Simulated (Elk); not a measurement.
**Si2W: convergence and level of theory in optics**

Aim: to see which settings the spectrum of Si2W depends on, and what each costs.

Main program and level: Elk 11.2.3 (patched build); DFT, LDA, all-electron APW+lo, Dirac cores, scalar-relativistic bands, independent-particle optical response without local fields.

**1. The structure**

The structure is tetragonal, space group I4/mmm (No. 139). Conventional cell: a = 3.214 Å, b = 3.214 Å, c = 7.830 Å, α = 90.00°, β = 90.00°, γ = 90.00°. W has 10 Si at 2.62 Å nearest. Nearest to Si lie 5 Si at 2.59 to 2.63 Å and 5 W at 2.62 Å. Farther neighbours are not listed.

**2. Ground state**

First the ground state: is it a metal or has it a gap?

This step: DFT, LDA, all-electron APW+lo, Dirac cores, scalar-relativistic bands, ground state (Elk 11.2.3 (patched build)).

The input, elk.in:

```
tasks
  0
  120

xctype
  3

nempty
  9

lorbcnd
  .true.

rgkmax
  7.0

swidth
  0.0018375

maxscl
  100

epsengy
  1e-05

sppath
  './'

avec
  -3.036600909661 3.036600909661 7.398183291604
  3.036600909661 -3.036600909661 7.398183291604
  3.036600909661 3.036600909661 -7.398183291604

atoms
  2
  'W.in'
  1
  0.000000000000 0.000000000000 0.000000000000   0.000 0.000 0.000
  'Si.in'
  2
  0.665300000000 0.665300000000 0.000000000000   0.000 0.000 0.000
  0.334700000000 0.334700000000 0.000000000000   0.000 0.000 0.000

ngridk
  11 11 11
```

On the command line:

```bash
$ OMP_NUM_THREADS=4 elk
```

Numbers of over 12 decimals in the logs are rounded to 6 here.

Output:

```text
┌─────────────────────────┐
│ Elk code version 11.2.3 │
└─────────────────────────┘

All units are atomic (Hartree, Bohr, etc.)

┌─────────────────────────────────────────────────┐
│ Ground-state run starting from atomic densities │
└─────────────────────────────────────────────────┘

Lattice vectors :
  -3.036600910       3.036600910       7.398183292
   3.036600910      -3.036600910       7.398183292
   3.036600910       3.036600910      -7.398183292

Reciprocal lattice vectors :
 -0.2528571970E-16   1.034575417      0.4246437983
[...]
muffin-tins (core leakage)
  species : 1 (W)
[...]
species : 2 (Si)
   atom 1                    :    12.23345148     (  0.1764785446E-02)
   atom 2                    :    12.23345148     (  0.1764785446E-02)
 total in muffin-tins        :    97.72070275
 total calculated charge     :    101.9962343
 total charge                :    102.0000000
 error                       :   0.3765742123E-02

┌──────────────────────────────┐
│ Self-consistent loop stopped │
└──────────────────────────────┘

Warning : core states of species 2 leak from the muffin-tin :   0.1764785446E-02

Wrote STATE.OUT
[key lines of the parts left out:]
total energy                :     -16734.853009097
```

The job ended after 22 s (4 threads of Arm Neoverse V2, shared host; peak memory 0.16 GiB).

Read-outs, printed or worked out from the files:

| Quantity | Value |
| --- | --- |
| total energy | -16735 Ha |
| Fermi energy | 12.21 eV |
| DOS at the Fermi level | 0.3628 states/eV/cell |

There are states at the Fermi level within the smearing, so the occupations stay smeared and the carriers get a Drude term.

**3. Independent particles**

The spectrum is a sum over vertical transitions between filled and empty bands at the fixed density, so many empty bands are needed.

This step: DFT, LDA, all-electron APW+lo, Dirac cores, scalar-relativistic bands, independent-particle optical response without local fields (Elk 11.2.3 (patched build)).

elk.in: that of step 2 with these lines changed.

```diff
@@ -1,4 +1,10 @@
 tasks
-  0
-  120
+  121
+
+optcomp
+  1 1
+  3 3
+
+intraband
+  .true.
 
@@ -17,9 +23,7 @@
 swidth
-  0.0018375
+  0.0055124
 
-maxscl
-  100
-
-epsengy
-  1e-05
+wplot
+  400 100 0
+  0.0 0.58799
```

On the command line:

```bash
$ OMP_NUM_THREADS=4 elk
```

Output:

```text
┌─────────────────────────────────┐
│ Elk code version 11.2.3 started │
└─────────────────────────────────┘

┌────────────────────┐
│ Current task : 121 │
└────────────────────┘
Info(checkmt): changed muffin-tin radius of species 1 (W) from   2.8000 to   2.7396
Info(checkmt): changed muffin-tin radius of species 2 (Si) from   2.2000 to   2.1525

Info(dielectric):
 dielectric tensor written to EPSILON_ij.OUT
 optical conductivity written to SIGMA_ij.OUT
 plasma frequency written to PLASMA_ij.OUT
 for components
  i = 1, j = 1
  i = 3, j = 3

┌──────────────────┐
│ Elk code stopped │
└──────────────────┘
```

It took 4.1 s on 4 threads; peak memory 0.03 GiB; 16 s of CPU time.

This step gave:

* Drude plasma energy, first axis: 2.777 eV

Sum at mesh points, not converged in k. Table of Im ε by photon energy; read off at these points:

```csv
photon energy (eV),E ∥ x,E ∥ z
0.50,10.6,13.0
1.00,5.43,3.79
1.50,5.72,8.75
2.00,7.42,15.1
2.50,16.2,41.7
3.00,18.0,36.9
3.50,18.1,21.3
4.00,27.5,20.0
4.12,27.6,19.3
4.50,24.2,20.4
5.00,27.4,20.0
5.50,23.6,19.7
6.00,19.0,16.3
6.50,17.5,17.5
7.00,13.5,18.3
7.50,8.00,10.1
8.00,6.13,7.43
8.50,5.03,5.39
9.00,4.10,4.37
9.50,3.38,2.71
10.00,2.96,2.52
10.50,2.16,1.66
11.00,1.79,1.54
11.50,1.54,1.12
12.00,1.40,0.996
12.50,1.29,0.815
13.00,1.10,0.752
13.50,0.900,0.686
14.00,0.813,0.577
14.50,0.644,0.541
15.00,0.557,0.404
15.50,0.512,0.436
```

**4. Ground state with PBE**

The potential changes, so the ground state is converged anew from the last density.

This step: DFT, PBE, all-electron APW+lo, Dirac cores, scalar-relativistic bands, ground state (Elk 11.2.3 (patched build)).

elk.in: that of step 3 with these lines changed.

```diff
@@ -1,13 +1,7 @@
 tasks
-  121
-
-optcomp
-  1 1
-  3 3
-
-intraband
-  .true.
+  1
+  120
 
 xctype
-  3
+  20
 
@@ -23,7 +17,9 @@
 swidth
-  0.0055124
+  0.0018375
 
-wplot
-  400 100 0
-  0.0 0.58799
+maxscl
+  100
+
+epsengy
+  1e-05
```

On the command line:

```bash
$ OMP_NUM_THREADS=4 elk
```

Output:

```text
ion                 :     -5.666595
 electron entropic           :    -0.10368671627568E-03
 total energy                :     -16742.585890541

Density of states at Fermi energy :    9.870681749
 (states/Hartree/unit cell)

Estimated indirect band gap :   0.9922657947E-03
 from k-point 113 to k-point 121
Estimated direct band gap   :   0.1118043749E-01
 at k-point 123

Charges :
 core                        :    66.00000000
 valence                     :    36.00000000
 interstitial                :    4.279889039
[...]
muffin-tins (core leakage)
  species : 1 (W)
[...]
species : 2 (Si)
   atom 1                    :    12.22122460     (  0.1725483466E-02)
   atom 2                    :    12.22122460     (  0.1725483466E-02)
 total in muffin-tins        :    97.66834466
 total calculated charge     :    101.9962994
 total charge                :    102.0000000
 error                       :   0.3700628413E-02

┌──────────────────────────────┐
│ Self-consistent loop stopped │
└──────────────────────────────┘

Warning : core states of species 2 leak from the muffin-tin :   0.1725483466E-02

Wrote STATE.OUT
[key lines of the parts left out:]
total energy                :     -16746.243388742
```

Elapsed: 28 s, on 4 threads; peak memory 0.17 GiB; 99 s of CPU time.

This step gave:

| Quantity | Value |
| --- | --- |
| total energy | -16746 Ha |
| Fermi energy | 12.53 eV |
| DOS at the Fermi level | 0.3676 states/eV/cell |

**5. Functional PBE**

Another local or semilocal functional on the same cell shows how much of the result is the choice of functional.

This step: DFT, PBE, all-electron APW+lo, Dirac cores, scalar-relativistic bands, independent-particle optical response without local fields (Elk 11.2.3 (patched build)).

elk.in: that of step 4 with these lines changed.

```diff
@@ -1,4 +1,10 @@
 tasks
-  1
-  120
+  121
+
+optcomp
+  1 1
+  3 3
+
+intraband
+  .true.
 
@@ -17,9 +23,7 @@
 swidth
-  0.0018375
+  0.0055124
 
-maxscl
-  100
-
-epsengy
-  1e-05
+wplot
+  400 100 0
+  0.0 0.58799
```

On the command line:

```bash
$ OMP_NUM_THREADS=4 elk
```

Output:

```text
┌─────────────────────────────────┐
│ Elk code version 11.2.3 started │
└─────────────────────────────────┘

Info(readinput): the functional depends on the density's gradient
 muffin-tin radial points multiplied by    2.00000
 (not where nrmtscf is given)

┌────────────────────┐
│ Current task : 121 │
└────────────────────┘
Info(checkmt): changed muffin-tin radius of species 1 (W) from   2.8000 to   2.7396
Info(checkmt): changed muffin-tin radius of species 2 (Si) from   2.2000 to   2.1525

Info(dielectric):
 dielectric tensor written to EPSILON_ij.OUT
 optical conductivity written to SIGMA_ij.OUT
 plasma frequency written to PLASMA_ij.OUT
 for components
  i = 1, j = 1
  i = 3, j = 3

┌──────────────────┐
│ Elk code stopped │
└──────────────────┘
```

Run time: 4.3 s. Hardware: 4 threads; peak memory 0.03 GiB; 17 s of CPU time.

Numbers from this step:

```
Drude plasma energy, first axis : 2.789 eV
```

The runs together, line E ∥ x. The Im ε, E ∥ x by photon energy; read off at these points:

```csv
photon energy (eV),base run,functional PBE
0.50,10.6,10.6
1.00,5.43,5.26
1.50,5.72,5.56
2.00,7.42,7.38
2.50,16.2,15.5
3.00,18.0,17.9
3.50,18.1,17.2
4.00,27.5,26.0
4.12,27.6,25.8
4.50,24.2,23.7
5.00,27.4,27.6
5.50,23.6,24.0
6.00,19.0,19.6
6.50,17.5,18.0
7.00,13.5,13.6
7.50,8.00,7.95
8.00,6.13,6.64
8.50,5.03,4.94
9.00,4.10,4.12
9.50,3.38,3.54
10.00,2.96,3.06
10.50,2.16,2.23
11.00,1.79,1.82
11.50,1.54,1.53
12.00,1.40,1.40
12.50,1.29,1.32
13.00,1.10,1.11
13.50,0.900,0.931
14.00,0.813,0.817
14.50,0.644,0.650
15.00,0.557,0.565
15.50,0.512,0.512
```

The Drude plasma energy along the first axis goes from 2.78 to 2.79 eV, at about the same cost with the bands' step included (this step alone took 4.3 s, against 4.1 s).

**6. Ground state with TB-mBJ**

This step: DFT, mBJ, all-electron APW+lo, Dirac cores, scalar-relativistic bands, ground state (Elk 11.2.3 (patched build)).

elk.in: that of step 5 with these lines changed.

```diff
@@ -1,13 +1,10 @@
 tasks
-  121
-
-optcomp
-  1 1
-  3 3
-
-intraband
-  .true.
+  1
+  120
 
 xctype
-  20
+  100 208 12
+
+metagga
+  .true.
 
@@ -23,7 +20,9 @@
 swidth
-  0.0055124
+  0.0018375
 
-wplot
-  400 100 0
-  0.0 0.58799
+maxscl
+  100
+
+epsengy
+  1e-05
```

On the command line:

```bash
$ OMP_NUM_THREADS=4 elk
```

Output:

```text
    -16371.141408502

Density of states at Fermi energy :    10.02584710
 (states/Hartree/unit cell)

Estimated indirect band gap :   0.1112286039E-02
 from k-point 113 to k-point 121
Estimated direct band gap   :   0.1091250151E-01
 at k-point 123

Charges :
 core                        :    66.00000000
 valence                     :    36.00000000
 interstitial                :    4.331323643
 muffin-tins (core leakage)
  species : 1 (W)
   atom 1                    :    73.22745024     (  0.1083441603E-06)
  species : 2 (Si)
[...]
muffin-tins (core leakage)
  species : 1 (W)
[...]
species : 2 (Si)
   atom 1                    :    12.19624527     (  0.1517284612E-02)
   atom 2                    :    12.19624527     (  0.1517284612E-02)
 total in muffin-tins        :    97.66464828
 total calculated charge     :    101.9967133
 total charge                :    102.0000000
 error                       :   0.3286705121E-02

Tran-Blaha '09 constant c :    1.051169462

┌──────────────────────────────┐
│ Self-consistent loop stopped │
└──────────────────────────────┘

Warning : core states of species 2 leak from the muffin-tin :   0.1517284612E-02

Wrote STATE.OUT
[key lines of the parts left out:]
total energy                :     -16378.736614301
```

Elapsed: 4.1 min, on 4 threads; peak memory 0.31 GiB; 15 min of CPU time.

Read-outs, printed or worked out from the files:

```
Fermi energy           : 12.15 eV
DOS at the Fermi level : 0.3504 states/eV/cell
```

**7. Functional TB-mBJ**

The TB-mBJ potential is a meta-GGA potential fitted to gaps; it has no energy functional, so it serves for bands and spectra only.

This step: DFT, mBJ, all-electron APW+lo, Dirac cores, scalar-relativistic bands, independent-particle optical response without local fields (Elk 11.2.3 (patched build)).

elk.in: that of step 6 with these lines changed.

```diff
@@ -1,4 +1,10 @@
 tasks
-  1
-  120
+  121
+
+optcomp
+  1 1
+  3 3
+
+intraband
+  .true.
 
@@ -20,9 +26,7 @@
 swidth
-  0.0018375
+  0.0055124
 
-maxscl
-  100
-
-epsengy
-  1e-05
+wplot
+  400 100 0
+  0.0 0.58799
```

On the command line:

```bash
$ OMP_NUM_THREADS=4 elk
```

Output:

```text
┌─────────────────────────────────┐
│ Elk code version 11.2.3 started │
└─────────────────────────────────┘

Info(readinput): parameters set by metagga option
 lmaxi : 2
 gmaxvr :    16.00000000
 nrmtscf :    3.000000000
 msmgmt : 4
 epspot :    1000000.000
 epsengy :   0.1000000000E-05
 rminall :   0.1000000000E-04

┌────────────────────┐
│ Current task : 121 │
└────────────────────┘
Info(checkmt): changed muffin-tin radius of species 1 (W) from   2.8000 to   2.7396
Info(checkmt): changed muffin-tin radius of species 2 (Si) from   2.2000 to   2.1525

Info(dielectric):
 dielectric tensor written to EPSILON_ij.OUT
 optical conductivity written to SIGMA_ij.OUT
 plasma frequency written to PLASMA_ij.OUT
 for components
  i = 1, j = 1
  i = 3, j = 3

┌──────────────────┐
│ Elk code stopped │
└──────────────────┘
```

Wall time 4.5 s (4 threads); peak memory 0.05 GiB; 18 s of CPU time.

Read-outs, printed or worked out from the files:

| Item | Value |
| --- | --- |
| Drude plasma energy, first axis | 2.655 eV |

TB-mBJ gaps from this build of Elk lie 0.1 to 0.25 eV off published all-electron values in test cases.

The runs together, line E ∥ x. Im ε, E ∥ x against photon energy; read off at these points:

```csv
photon energy (eV),base run,functional TB-mBJ
0.50,10.6,10.3
1.00,5.43,6.28
1.50,5.72,5.66
2.00,7.42,7.12
2.50,16.2,13.2
3.00,18.0,16.9
3.50,18.1,15.9
4.00,27.5,26.0
4.12,27.6,27.1
4.50,24.2,24.6
5.00,27.4,26.8
5.24,27.1,28.3
5.50,23.6,25.0
6.00,19.0,20.4
6.50,17.5,18.9
7.00,13.5,14.3
7.50,8.00,8.11
8.00,6.13,6.56
8.50,5.03,5.14
9.00,4.10,4.23
9.50,3.38,3.55
10.00,2.96,2.97
10.50,2.16,2.35
11.00,1.79,1.87
11.50,1.54,1.54
12.00,1.40,1.47
12.50,1.29,1.30
13.00,1.10,1.17
13.50,0.900,0.936
14.00,0.813,0.822
14.50,0.644,0.700
15.00,0.557,0.583
15.50,0.512,0.546
```

The Drude plasma energy along the first axis goes from 2.78 to 2.66 eV, at 9.7 times the base run's time with the bands' step included (this step alone took 4.5 s, against 4.1 s).

**8. Ground state with TB-mBJ and spin-orbit coupling**

This step: DFT, mBJ, all-electron APW+lo, Dirac cores, scalar-relativistic bands with second-variational spin-orbit coupling, ground state (Elk 11.2.3 (patched build)).

elk.in: that of step 7 with these lines changed.

```diff
@@ -1,10 +1,4 @@
 tasks
-  121
-
-optcomp
-  1 1
-  3 3
-
-intraband
-  .true.
+  1
+  120
 
@@ -25,8 +19,16 @@
 
+spinorb
+  .true.
+
+cmagz
+  .true.
+
 swidth
-  0.0055124
+  0.0018375
 
-wplot
-  400 100 0
-  0.0 0.58799
+maxscl
+  100
+
+epsengy
+  1e-05
```

On the command line:

```bash
$ OMP_NUM_THREADS=4 elk
```

Output:

```text
t)   :   0.2456642065E-02 (  0.1000000000E-04)

[... 19 loops left out ...]

┌──────────────────┐
│ Loop number : 22 │
└──────────────────┘

Energies :
 Fermi                       :     0.446780
 sum of occupied eigenvalues :     -10220.398190650
 electron kinetic            :      18802.903313478
 core electron kinetic       :      18152.790842960
 Coulomb                     :     -35181.664031452
 Coulomb potential           :     -28524.040530979
 nuclear-nuclear             :     -1505.3613557111
[...]
error                       :   0.3285596409E-02

Moments :
 interstitial                :   0.2989308487E-21
 muffin-tins
  species : 1 (W)
   atom 1                    :   0.1951659216E-21
  species : 2 (Si)
   atom 1                    :  -0.4486910016E-20
   atom 2                    :  -0.4486910016E-20
 total in muffin-tins        :  -0.8778654111E-20
 total moment                :  -0.8479723263E-20

Tran-Blaha '09 constant c :    1.051413360

┌──────────────────────────────┐
│ Self-consistent loop stopped │
└──────────────────────────────┘

Warning : core states of species 2 leak from the muffin-tin :   0.1516904883E-02

Wrote STATE.OUT
[key lines of the parts left out:]
total energy                :     -16378.760829952
```

Wall time 15 min (4 threads); peak memory 0.7 GiB.

Numbers from this step:

- Fermi energy: 12.16 eV
- DOS at the Fermi level: 0.3314 states/eV/cell
- total moment: -8.48e-21 μB

**9. Spin-orbit coupling, TB-mBJ**

Does spin-orbit coupling matter here? It needs spinor wave functions, so it costs several times more.

This step: DFT, mBJ, all-electron APW+lo, Dirac cores, scalar-relativistic bands with second-variational spin-orbit coupling, independent-particle optical response without local fields (Elk 11.2.3 (patched build)).

elk.in: that of step 8 with these lines changed.

```diff
@@ -1,4 +1,10 @@
 tasks
-  1
-  120
+  121
+
+optcomp
+  1 1
+  3 3
+
+intraband
+  .true.
 
@@ -26,9 +32,7 @@
 swidth
-  0.0018375
+  0.0055124
 
-maxscl
-  100
-
-epsengy
-  1e-05
+wplot
+  400 100 0
+  0.0 0.58799
```

On the command line:

```bash
$ OMP_NUM_THREADS=4 elk
```

Output:

```text
┌─────────────────────────────────┐
│ Elk code version 11.2.3 started │
└─────────────────────────────────┘

Info(readinput): parameters set by metagga option
 lmaxi : 2
 gmaxvr :    16.00000000
 nrmtscf :    3.000000000
 msmgmt : 4
 epspot :    1000000.000
 epsengy :   0.1000000000E-05
 rminall :   0.1000000000E-04

┌────────────────────┐
│ Current task : 121 │
└────────────────────┘

Warning(chksvso): spin-orbit splittings by the second variation are low [figures from our tests cut]: local-orbitals by j (lorbdm 7 and 8, zora) mend levels alone
Info(checkmt): changed muffin-tin radius of species 1 (W) from   2.8000 to   2.7396
Info(checkmt): changed muffin-tin radius of species 2 (Si) from   2.2000 to   2.1525

Warning(init1): few empty states an atom for a second variation :    9.000000000
 they are its basis, with spin, DFT+U, afieldc (12 by default), in Hartree-Fock and RDMFT; 30 and more for pressures

Info(dielectric):
 dielectric tensor written to EPSILON_ij.OUT
 optical conductivity written to SIGMA_ij.OUT
 plasma frequency written to PLASMA_ij.OUT
 for components
  i = 1, j = 1
  i = 3, j = 3

┌──────────────────┐
│ Elk code stopped │
└──────────────────┘
```

Elapsed: 16 s, on 4 threads; peak memory 0.06 GiB; 64 s of CPU time.

Numbers from this step:

| Quantity | Value |
| --- | --- |
| Drude plasma energy, first axis | 2.595 eV |

TB-mBJ gaps from this build of Elk lie 0.1 to 0.25 eV off published all-electron values in test cases.

The runs together, line E ∥ x. Table of Im ε, E ∥ x by photon energy; read off at these points:

```csv
photon energy (eV),functional TB-mBJ,"spin-orbit coupling, TB-mBJ"
0.50,10.3,10.6
1.00,6.28,6.40
1.50,5.66,5.42
2.00,7.12,7.40
2.50,13.2,13.8
3.00,16.9,16.8
3.50,15.9,16.2
4.00,26.0,26.1
4.20,27.3,27.1
4.50,24.6,24.9
5.00,26.8,26.3
5.24,28.3,28.0
5.50,25.0,24.8
6.00,20.4,20.3
6.50,18.9,18.3
7.00,14.3,14.0
7.50,8.11,8.26
8.00,6.56,6.56
8.50,5.14,5.19
9.00,4.23,4.24
9.50,3.55,3.51
10.00,2.97,3.00
10.50,2.35,2.34
11.00,1.87,1.91
11.50,1.54,1.54
12.00,1.47,1.46
12.50,1.30,1.29
13.00,1.17,1.17
13.50,0.936,0.924
14.00,0.822,0.818
14.50,0.700,0.700
15.00,0.583,0.599
15.50,0.546,0.552
```

Against “functional TB-mBJ”: The Drude plasma energy along the first axis goes from 2.66 to 2.59 eV, at 3.7 times that run's time with the bands' step included (this step alone took 16 s, against 4.5 s).

**10. Runs side by side**

Times include the step that made the bands; memory is that of the last step alone.

Times are for 4 threads of Arm Neoverse V2, shared host. The series side by side:

```csv
no.,run,"Drude plasma energy, first axis (eV)",time,memory (GiB)
1,independent particles,2.777,26 s,0.03
2,functional PBE,2.789,32 s,0.03
3,functional TB-mBJ,2.655,4.1 min,0.05
4,"spin-orbit coupling, TB-mBJ",2.595,15 min,0.06
```

**11. Summary of results**

```
Drude plasma energy, first axis : 2.78 eV
```

**Reading.** The Drude plasma energy along the first axis moves most in “functional TB-mBJ” (-4 %) and “spin-orbit coupling, TB-mBJ, against functional TB-mBJ” (-2 %). It changes by under 1 % in “functional PBE”. Along x the bare Drude plasma energy is 2.8 eV; Re ε first rises through zero at 0.57 eV, far lower, because interband transitions screen the carriers. Im ε is 7.8 there, so the loss peak at that energy is weak. Across the runs of step 10 the Drude plasma energy, first axis runs from 2.59 eV (spin-orbit coupling, TB-mBJ) to 2.79 eV (functional PBE), while the wall time spans a factor of 36. The carriers' damping of 0.15 eV is typed, not computed; at 0.8 eV the carriers give 38 % of Im ε along the first axis; the rest comes from the sum over bands, which at low energy also holds close bands and the noise of the mesh. Spin-orbit coupling is left out of the base run although heavy atoms are present. In the base run the sum runs over mesh points 0.25 Å⁻¹ apart with no interpolation, so peaks are partly noise of the mesh, and the Drude plasma energy, a sum over the Fermi surface, isn't converged.

[Machine, clock and banner lines and Python warnings are left out of the logs.]

[Logs are printed without paths, hosts, clocks, repeated set-up lines and the standing remarks that a program may print on its own settings, such as how far it seeks lower states.]

[Hosts, paths, dates, database ids (printed as entryN), source tags and the programs' standing remarks are cut or masked in the printed files.]
